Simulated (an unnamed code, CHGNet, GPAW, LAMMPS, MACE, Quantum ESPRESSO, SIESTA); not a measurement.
## GPAW runs on liquid 46P2O5-23Na2O-23ZnO-8NiO (mol %) at 1800 K (59 atoms)

How do the settings of GPAW change the result for liquid 46P2O5-23Na2O-23ZnO-8NiO (mol %) at 1800 K (59 atoms)? A plane-wave run serves as the yardstick.

Calculated with GPAW 26.7.0; the method is named at each step.

## (1) The structure

The cell holds 59 atoms: 12 P, 6 Na, 3 Zn, 1 Ni and 37 O. Cell: a = 9.787 Å, b = 9.787 Å, c = 9.787 Å, α = 90.0°, β = 90.0°, γ = 90.0°. 59 atoms (12 P, 6 Na, 3 Zn, 1 Ni, 37 O) placed at random at 2.82 g/cm³, melted at 4000 K for 10 ps at fixed volume with the Morse and Coulomb pair potential with partial charges (Pedone, Malavasi, Menziani, Cormack and Segre, J. Phys. Chem. B 110, 11780 (2006)). Snapshot at the end of a hold of 10 ps at 1800 K and zero pressure.

The yardstick, on the same geometry:

- method: Kohn-Sham DFT, PBE, SSSP efficiency 1.3.0 pseudopotentials, plane waves (Quantum ESPRESSO 7.5); sssp-pbe-1.3.0-efficiency, cutoffs 60/480 Ry, Γ point
- r.m.s. force component: 2.34 eV/Å
- longest force: 9.656 eV/Å
- pressure: 2.476 GPa
- time: 10 min on 4 MPI ranks of Arm Neoverse V1, shared host
- CPU time: 40 min

## (2) PBE, LCAO dzp, h 0.18 Å

Method: Kohn-Sham DFT, PBE, PAW, atomic orbitals (dzp).

run.py reads:

```python
import numpy as np
from ase.io import read
from gpaw import GPAW, FermiDirac

atoms = read("structure.xyz")
atoms.calc = GPAW(
    mode="lcao",
    basis="dzp",
    h=0.18,
    xc="PBE",
    kpts={"size": (1, 1, 1), "gamma": True},
    occupations=FermiDirac(0.05),
    maxiter=200,
    symmetry={"point_group": False},
    txt="gpaw.txt",
)
energy = atoms.get_potential_energy(force_consistent=True)
forces = atoms.get_forces()
print(f"energy {energy:.6f} eV")
print("forces (eV/A)")
for i, (a, f) in enumerate(zip(atoms, forces)):
    print(f"{i:4d} {a.symbol:2s} {f[0]:10.5f} {f[1]:10.5f} {f[2]:10.5f}")
print(f"Fermi level {atoms.calc.get_fermi_level():.4f} eV")
for k in range(len(atoms.calc.get_ibz_k_points())):
    for s in range(atoms.calc.get_number_of_spins()):
        e = atoms.calc.get_eigenvalues(kpt=k, spin=s)
        n = np.searchsorted(e, atoms.calc.get_fermi_level())
        print(f"k {k} spin {s} levels about the Fermi level:", np.round(e[max(n - 6, 0):n], 4).tolist(), "|", np.round(e[n:n + 6], 4).tolist())
```

structure.xyz reads:

```xyz
59
Lattice="9.78720 0.00000 0.00000 0.00000 9.78720 0.00000 0.00000 0.00000 9.78720" Properties=species:S:1:pos:R:3:initial_magmoms:R:1 pbc="T T T"
P 4.70422 6.85681 1.62859 0.0
P 2.83780 8.53816 3.30171 0.0
P 0.32797 7.33189 2.32113 0.0
P 1.30904 1.53767 1.75416 0.0
P 8.88355 1.98318 5.08191 0.0
P 7.75009 3.58544 0.07840 0.0
P 2.91022 5.97812 5.58634 0.0
P 0.37769 7.18997 6.78047 0.0
P 7.26680 1.60471 2.47430 0.0
P 7.16873 7.53340 3.35427 0.0
P 6.85417 2.35568 7.39981 0.0
P 2.65360 2.50102 8.92916 0.0
Na 5.71749 9.35050 5.72003 0.0
Na 3.68684 3.40369 3.07543 0.0
Na 4.49673 0.66289 1.13042 0.0
Na 7.73874 6.97211 0.65985 0.0
Na 4.07940 9.08898 8.64689 0.0
Na 7.22217 6.02451 6.30873 0.0
Zn 5.00801 4.59861 8.34290 0.0
Zn 1.11848 5.25759 8.96459 0.0
Zn 0.94398 4.20047 3.87593 0.0
Ni 1.77354 0.34226 6.33662 2.0
O 9.09378 4.10681 0.12293 0.0
O 0.12518 1.09812 5.48925 0.0
O 4.03164 5.92987 6.57201 0.0
O 7.82310 1.80574 6.22848 0.0
O 8.24200 1.63554 3.67871 0.0
O 5.93359 1.32205 7.94006 0.0
O 2.67474 4.54371 5.01486 0.0
O 7.69499 2.62072 8.63583 0.0
O 3.43159 9.52177 4.40258 0.0
O 8.74281 7.64048 2.71105 0.0
O 2.81392 1.45986 7.78356 0.0
O 0.06362 6.67047 8.06397 0.0
O 4.08870 2.84935 9.34912 0.0
O 9.72691 0.97226 1.55910 0.0
O 2.25135 0.33502 2.15778 0.0
O 4.09076 5.62187 1.98778 0.0
O 6.15272 3.67725 6.99599 0.0
O 3.04401 7.19398 4.48547 0.0
O 6.95899 0.42183 1.52064 0.0
O 0.66798 7.66181 0.78033 0.0
O 7.33854 6.14421 3.80115 0.0
O 1.46250 6.00337 6.24697 0.0
O 1.16037 8.51721 6.70678 0.0
O 1.70376 1.83618 0.30957 0.0
O 6.54235 4.53647 9.72720 0.0
O 3.66061 8.07013 2.16043 0.0
O 1.28976 8.18582 3.20090 0.0
O 4.94097 7.26396 0.17265 0.0
O 1.52093 2.71869 2.52872 0.0
O 2.17785 3.80399 8.49813 0.0
O 9.44993 3.41358 5.18810 0.0
O 5.97244 1.92896 3.27078 0.0
O 0.69665 5.84531 2.63119 0.0
O 5.87898 7.38757 2.38729 0.0
O 6.83910 8.67430 4.25890 0.0
O 7.52303 2.71712 1.40358 0.0
O 8.94805 7.35273 5.91989 0.0
```

The run is started by

```
OMP_NUM_THREADS=1 python run.py > output.txt
```

Output:

```text
energy -336.934189 eV
forces (eV/A)
   0 P    -2.06031    2.16201   -3.12672
   1 P    -2.42700    3.90432    6.47698
   2 P     7.16244   -3.81501   -6.31346
   3 P    -3.42459   -8.10938    0.37483
   4 P    -0.95608    4.79732   -1.88714
   5 P    -2.98467   -0.91973    1.81920
   6 P    -1.37361   -0.09477   -4.20558
   7 P     1.77929    3.27794   -7.59486
   8 P    -5.99345   -2.76639   -1.57193
   9 P     0.92666   -0.43540    3.06297
  10 P    -2.77589   -0.03887   -1.82019
  11 P     1.90922   -4.51226    1.45117
  12 Na   -1.02217    1.29570    0.43687
  13 Na    0.83346    0.13050    0.21102
  14 Na    0.71223    0.62460    1.08671
  15 Na    0.29890   -0.09041   -0.93425
  16 Na   -0.26550   -0.09694   -0.32325
  17 Na    0.09481   -0.61217   -0.87828
  18 Zn   -0.48022   -1.38695    0.36118
  19 Zn   -1.72255    0.38786    0.33319
  20 Zn   -0.18802    0.68468   -0.13913
  21 Ni    0.43756    2.56832   -0.37411
  22 O     5.14938    3.10738   -0.01927
  23 O     5.48257   -5.63755    1.25910
[...]
51 O    -3.86137    6.26228   -2.22212
  52 O    -0.62962    1.75932   -0.99670
  53 O    -1.02214    0.82324   -0.33222
  54 O    -0.24598   -0.94374    0.53113
  55 O     3.99059    2.07221    0.59501
  56 O     0.95912    0.52474   -0.74504
  57 O     0.79061    3.18797   -1.23186
  58 O    -1.34321   -0.47588   -0.93744
Fermi level 1.9506 eV
k 0 spin 0 levels about the Fermi level: [0.8033, 1.0172, 1.165, 1.4738, 1.7053, 1.7715] | [2.6402, 3.7641, 4.137, 4.6909, 5.0858, 5.3432]
k 0 spin 1 levels about the Fermi level: [1.1562, 1.1882, 1.3053, 1.4819, 1.715, 1.7871] | [2.0738, 2.2696, 2.6542, 3.7731, 4.1642, 4.7134]
```

gpaw.txt:

```text
Input parameters:
  mode=LCAO(),
  basis={'default': 'dzp'},
  h=0.18,
  kpts=MonkhorstPack(size=(1, 1, 1), gamma=True),
  maxiter=200,
  occupations=Occupations(name='fermi-dirac', width=0.05, fixmagmom=False),
  symmetry=Symmetry(point_group=False),
  xc=XC(name='PBE')
Unit cell  # Å
| periodic |        x |        y |        z |  lengths |    angles |
|----------|----------|----------|----------|----------|-----------|
|      yes | 9.787200 | 0.000000 | 0.000000 | 9.787200 | 90.000000 |
|      yes | 0.000000 | 9.787200 | 0.000000 | 9.787200 | 90.000000 |
|      yes | 0.000000 | 0.000000 | 9.787200 | 9.787200 | 90.000000 |
Number of symmetries: 1
Symmetry operations  # r_c * U_cc + t_c -> r_c
|   | kind |            matrix            |
|---|------|------------------------------|
| 0 |  E   |  1, 0, 0,  0, 1, 0,  0, 0, 1 |
BZ-sampling:
  Number of BZ points: 1
  Number of IBZ points: 1
  Monkhorst-Pack size: [1, 1, 1]
  Monkhorst-Pack shift: [0, 0, 0]
[... lines left out ...]
  Fermi-Dirac:
[... lines left out ...]
convergence criteria:
- Maximum [total energy] change in last 3 cyles: 0.0005 eV / valence electron
[... lines left out ...]
|iter:   9| -336.993452 |      c| -2.40 |  +1.8995|
|iter:  10| -336.931634c|      c| -2.57 |  +1.8955|
|iter:  11| -336.933122c|      c| -2.79 |  +1.8972|
|iter:  12| -336.922685c|      c| -2.95 |  +1.9030|
|iter:  13| -336.921756c|      c| -3.31 |  +1.9104|
|iter:  14| -336.919323c|      c| -3.46 |  +1.9178|
|iter:  15| -336.917150c|      c| -3.65 |  +1.9250|
|iter:  16| -336.916869c|      c| -3.91 |  +1.9287|
|iter:  17| -336.917562c|      c| -4.01c|  +1.9283|
Converged in 17 steps
Energy contributions relative to reference atoms: (reference = -401610.140438)
Energy contributions:
  Kinetic:         399.799851
  Coulomb:        -307.720151
  Zero:              3.269708
  External:          0.000000
  Xc:             -432.250343
  Entropy:          -0.033254
  Spinorbit:         0.000000
  ----------------------------
  Free energy:    -336.934189
  Extrapolated:   -336.917562
dipole moment: (-47.039736, -9.754929, -34.534780)  # |e|*Ang
Total magnetic moment: (0.000000, 0.000000, 1.928332)
Local magnetic moments
|        x |        y |         z |
|----------|----------|-----------|
| 0.000000 | 0.000000 | -0.000025 |  # P    0
| 0.000000 | 0.000000 | -0.000258 |  # P    1
| 0.000000 | 0.000000 | -0.000011 |  # P    2
[...]
| 0.000000 | 0.000000 |  0.000260 |  # O   57
| 0.000000 | 0.000000 |  0.011012 |  # O   58
Fermi level: 1.951
Eigenvalues  # (at kpt = [0.000, 0.000, 0.000])
| band index |      eig [eV] | occ [0-1] |      eig [eV] | occ [0-1] |
|------------|---------------|-----------|---------------|-----------|
|          0 |       -63.598 |     1.000 |       -61.407 |     1.000 |
|        ... |               |           |               |           |
|        180 |         0.641 |     1.000 |         1.057 |     1.000 |
|        181 |         0.706 |     1.000 |         1.156 |     1.000 |
[...]
|        195 |         5.609 |     0.000 |         5.642 |     0.000 |
|        ... |               |           |               |           |
|        230 |         9.710 |     0.000 |         9.714 |     0.000 |
Gap: 0.287 eV
Transition (v -> c):
  (s=1, k=0, n=186, [0.00, 0.00, 0.00]) -> (s=1, k=0, n=187, [0.00, 0.00, 0.00])
No difference between direct/indirect transitions
```

Banners, paths, timers and routine set-up lines are dropped from the logs unmarked, and long logs keep their key lines alone; longer cuts are marked.

Numbers from this run, and their distance from the reference:

```
r.m.s. force component                           : 2.641 eV/Å
r.m.s. difference of force components            : 545.6 meV/Å
longest difference of force vectors              : 1640 meV/Å
force difference over r.m.s. force               : 23.32 %
slope of forces against the reference's          : 1.11
correlation of force components                  : 0.9833
gap (highest filled to lowest empty level) : 0.2867 eV
```

Length of the force difference by element (eV/Å):

```
element  atoms   mean   most
     Na      6  0.057  0.091
     Ni      1   0.85   0.85
      O     37    1.1    1.6
      P     12   0.51   0.75
     Zn      3   0.14   0.22
```

Levels nearest the highest filled one (eV from it): -0.98, -0.77, -0.63, -0.62, -0.60, -0.48, -0.31, -0.31, -0.08, -0.07, -0.02, 0.00, 0.29, 0.48, 0.85, 0.87, 1.98, 1.99, 2.35, 2.38, 2.90, 2.93, 3.30, 3.56.

Local excerpt of 14 atoms (numbers count through the whole input) about P3, which bears the longest force; x, y, z are measured from there.

```
atom      x      y      z  distance (Å)     Fx     Fy  Fz (eV/Å)
  P3   0.00   0.00   0.00          0.00   7.16  -3.82      -6.31
 O32  -1.37   0.31   0.39          1.46  -6.84   3.39       0.61
 O49   0.96   0.85   0.88          1.56   0.00   1.77       2.46
 O55   0.37  -1.49   0.31          1.56  -0.25  -0.94       0.53
 O42   0.34   0.33  -1.54          1.61  -1.23  -1.21       2.09
Na16  -2.38  -0.36  -1.66          2.92   0.30  -0.09      -0.93
  P2   2.51   1.21   0.98          2.95  -2.43   3.90       6.48
 P10  -2.95   0.20   1.03          3.13   0.93  -0.44       3.06
 O43  -2.78  -1.19   1.48          3.36  -0.34  -3.07       1.55
 O37   1.92   2.79  -0.16          3.39   2.95  -0.50      -0.03
 O48   3.33   0.74  -0.16          3.42   1.70  -0.38      -3.82
 O40   2.72  -0.14   2.16          3.48   0.66  -2.45       1.42
 O36  -0.39   3.43  -0.76          3.53  -1.95  -0.15       0.45
Zn21   0.62  -3.13   1.55          3.55  -0.19   0.68      -0.14
```

Atoms are counted from 1 here, from 0 in the log.

Forces lie 23 % from the reference's.

## (3) PBE, LCAO szp(dzp), h 0.18 Å

Method: Kohn-Sham DFT, PBE, PAW, atomic orbitals (szp(dzp)).

Changes to run.py since step 2:

```diff
@@ -7,3 +7,3 @@
     mode="lcao",
-    basis="dzp",
+    basis="szp(dzp)",
     h=0.18,
```

structure.xyz is that of step 2.

Output:

```text
energy -308.917896 eV
forces (eV/A)
   0 P    -1.96349    1.63770   -3.99847
   1 P    -2.06829    4.53298    6.76664
   2 P     7.10171   -4.70212   -6.94227
   3 P    -4.24562   -8.27244    1.10430
   4 P    -0.13447    5.11205   -1.75332
   5 P    -2.73827    0.21905    1.95346
[...]
56 O     0.99479    0.67396   -0.80210
  57 O     0.94532    3.40014   -1.39704
  58 O    -1.43040   -0.50122   -0.93279
Fermi level 2.4078 eV
k 0 spin 0 levels about the Fermi level: [1.1154, 1.3235, 1.5431, 1.9254, 2.1235, 2.2306] | [2.7832, 3.9439, 4.2509, 4.812, 5.2852, 5.5151]
k 0 spin 1 levels about the Fermi level: [1.5408, 1.5975, 1.7043, 1.9333, 2.1311, 2.2481] | [2.5361, 2.7065, 2.817, 3.9556, 4.2703, 4.8323]
```

gpaw.txt:

```text
Input parameters:
  mode=LCAO(),
  basis={'default': 'szp(dzp)'},
  h=0.18,
  kpts=MonkhorstPack(size=(1, 1, 1), gamma=True),
  maxiter=200,
  occupations=Occupations(name='fermi-dirac', width=0.05, fixmagmom=False),
[... lines left out ...]
  Fermi-Dirac:
[... lines left out ...]
convergence criteria:
- Maximum [total energy] change in last 3 cyles: 0.0005 eV / valence electron
[... lines left out ...]
Converged in 15 steps
[... lines left out ...]
  Free energy:    -308.917896
[... lines left out ...]
Fermi level: 2.408
[... lines left out ...]
|        230 |        10.034 |     0.000 |        10.047 |     0.000 |
Gap: 0.288 eV
Transition (v -> c):
  (s=1, k=0, n=186, [0.00, 0.00, 0.00]) -> (s=1, k=0, n=187, [0.00, 0.00, 0.00])
No difference between direct/indirect transitions
```

Compared with the plane-wave run:

| Quantity | Value |
| --- | --- |
| r.m.s. force component | 2.758 eV/Å |
| r.m.s. difference of force components | 684.2 meV/Å |
| longest difference of force vectors | 1917 meV/Å |
| force difference over r.m.s. force | 29.24 % |
| slope of forces against the reference's | 1.152 |
| correlation of force components | 0.9773 |
| gap (highest filled to lowest empty level) | 0.288 eV |

This is a coarse setting, run to see what it loses.

Against the first run (23 %), the force difference from the reference is 29 %, with 552 basis functions against 829: the smaller basis costs accuracy.

## (4) PBE, grid h 0.24 Å

Method: Kohn-Sham DFT, PBE, PAW, finite differences on a real-space grid.

Changes to run.py since step 3:

```diff
@@ -3,2 +3,3 @@
 from gpaw import GPAW, FermiDirac
+from ase.parallel import parprint as print
 
@@ -6,5 +7,4 @@
 atoms.calc = GPAW(
-    mode="lcao",
-    basis="szp(dzp)",
-    h=0.18,
+    mode="fd",
+    h=0.24,
     xc="PBE",
@@ -14,2 +14,3 @@
     symmetry={"point_group": False},
+    nbands=234,
     txt="gpaw.txt",
```

structure.xyz is that of step 3.

The run is started by

```
OMP_NUM_THREADS=1 mpirun -np 2 gpaw python run.py > output.txt
```

Output:

```text
energy -391.796347 eV
forces (eV/A)
   0 P    -2.00827    2.43948   -3.16776
   1 P    -2.19375    3.78106    6.40010
   2 P     6.86117   -3.74424   -5.98596
   3 P    -3.25508   -7.97041    0.03079
   4 P    -0.73775    4.58949   -1.41929
   5 P    -2.74478   -0.88132    1.87002
   6 P    -1.34755   -0.68124   -3.78504
   7 P     1.49931    3.25060   -7.21477
   8 P    -6.14936   -2.53306   -1.59571
   9 P     0.72016   -0.67488    3.26926
  10 P    -2.91822   -0.18799   -1.46332
  11 P     2.14812   -4.11377    1.05792
[...]
54 O    -0.37566    0.01864    0.92159
  55 O     3.87545    1.32412    1.06589
  56 O     1.25775   -0.51169   -1.73002
  57 O     1.32230    2.78904   -0.78622
  58 O    -0.23139   -0.65980   -0.51031
Fermi level 1.7546 eV
k 0 spin 0 levels about the Fermi level: [0.6448, 0.8475, 0.9969, 1.2781, 1.5085, 1.5732] | [2.6433, 3.7149, 4.1497, 4.7465, 5.0795, 5.3264]
k 0 spin 1 levels about the Fermi level: [0.9721, 1.0052, 1.1121, 1.2848, 1.5185, 1.5878] | [1.8799, 2.105, 2.6544, 3.7222, 4.1844, 4.7714]
```

gpaw.txt:

```text
Input parameters:
  mode=FD(),
  h=0.24,
  kpts=MonkhorstPack(size=(1, 1, 1), gamma=True),
  maxiter=200,
  nbands=234,
  occupations=Occupations(name='fermi-dirac', width=0.05, fixmagmom=False),
  symmetry=Symmetry(point_group=False),
  xc=XC(name='PBE')
[... lines left out ...]
  Converge bands: occupied
[... lines left out ...]
  Fermi-Dirac:
[... lines left out ...]
convergence criteria:
- Maximum [total energy] change in last 3 cyles: 0.0005 eV / valence electron
[... lines left out ...]
Converged in 30 steps
[... lines left out ...]
  Free energy:    -391.796347
[... lines left out ...]
Fermi level: 1.755
[... lines left out ...]
|          0 |       -63.820 |     1.000 |       -61.608 |     1.000 |
|        ... |               |           |               |           |
|        180 |         0.455 |     1.000 |         0.872 |     1.000 |
|        181 |         0.532 |     1.000 |         0.972 |     1.000 |
[...]
|        195 |         5.601 |     0.000 |         5.641 |     0.000 |
|        ... |               |           |               |           |
|        233 |        10.004 |     0.000 |        10.012 |     0.000 |
Gap: 0.292 eV
Transition (v -> c):
  (s=1, k=0, n=186, [0.00, 0.00, 0.00]) -> (s=1, k=0, n=187, [0.00, 0.00, 0.00])
No difference between direct/indirect transitions
```

Against the reference:

| Quantity | Value |
| --- | --- |
| r.m.s. force component | 2.396 eV/Å |
| r.m.s. difference of force components | 249.1 meV/Å |
| longest difference of force vectors | 944.7 meV/Å |
| force difference over r.m.s. force | 10.65 % |
| slope of forces against the reference's | 1.019 |
| correlation of force components | 0.9948 |
| gap (highest filled to lowest empty level) | 0.2921 eV |

This is a coarse setting, run to see what it loses.

Against the first run (23 %), the force difference from the reference is 11 %.

The forces add up to 2.3 eV/Å instead of zero, usually a sign of too coarse a grid.

## (5) Side by side

Differences are against the plane-wave reference, forces as r.m.s. over components; share is that over the reference's r.m.s. force, slope the least-squares factor from reference forces to these. Total energies of different programs have different zeros and aren't compared.

```
                                       run  Δ force, r.m.s. (meV/Å)  share (%)  slope  cores  CPU time  memory (GiB)
                                 reference                        -          -      -      4    40 min           3.0
              GPAW PBE, LCAO dzp, h 0.18 Å                      546       23.3  1.110      1         -             -
GPAW PBE, LCAO szp(dzp), h 0.18 Å (coarse)                      684       29.2  1.152      1         -             -
          GPAW PBE, grid h 0.24 Å (coarse)                      249       10.6  1.019      2         -             -
```

Rows marked coarse were listed beforehand as settings not expected to be converged; some can still land near the reference.

CPU time is summed over cores on a shared host, where runs went side by side, so it is rough. Memory under MPI is the largest rank's times the ranks.

## (6) Summary of results

```
nearest in forces : GPAW PBE, grid h 0.24 Å (coarse), 11 %
```

In words: The PBE run in local orbitals, coarse settings apart, differs by 23 % (GPAW PBE, LCAO dzp, h 0.18 Å); basis, grid and potentials can all enter. Runs with settings chosen to be coarse differ by 11 % (GPAW PBE, grid h 0.24 Å) to 29 % (GPAW PBE, LCAO szp(dzp), h 0.18 Å), their programs' other errors included. Of the electronic-structure runs, GPAW PBE, grid h 0.24 Å comes nearest, at 11 %. GPAW PBE, LCAO szp(dzp), h 0.18 Å stiffens the forces by a factor of 1.15 while following their directions (correlation 0.977); the slopes of the 3 GPAW runs lie between 1.02 and 1.15. The potentials hold different valence shells: 414 electrons in the reference, 376 in GPAW; this bears on differences. The frame stands for 1800 K, but pressures are static and levels are smeared at 580 K, under the temperature of the frame, which matters where levels are partly filled. The network of bonds at the start is that of the classical potential that made the cell, and needn't be the one that DFT or experiment would give. The electronic-structure runs sample only Γ, in a cell whose shortest periodic width is 10 Å.

[Also dropped from logs without a mark: logging warnings of Python, and SIESTA's first energy breakdown and zero terms.]

[Logs are printed without paths, hosts, clocks, repeated set-up lines and the standing remarks that a program may print on its own settings, such as how far it seeks lower states.]

[Hosts, paths, dates, database ids (printed as entryN), source tags and the programs' standing remarks are cut or masked in the printed files.]
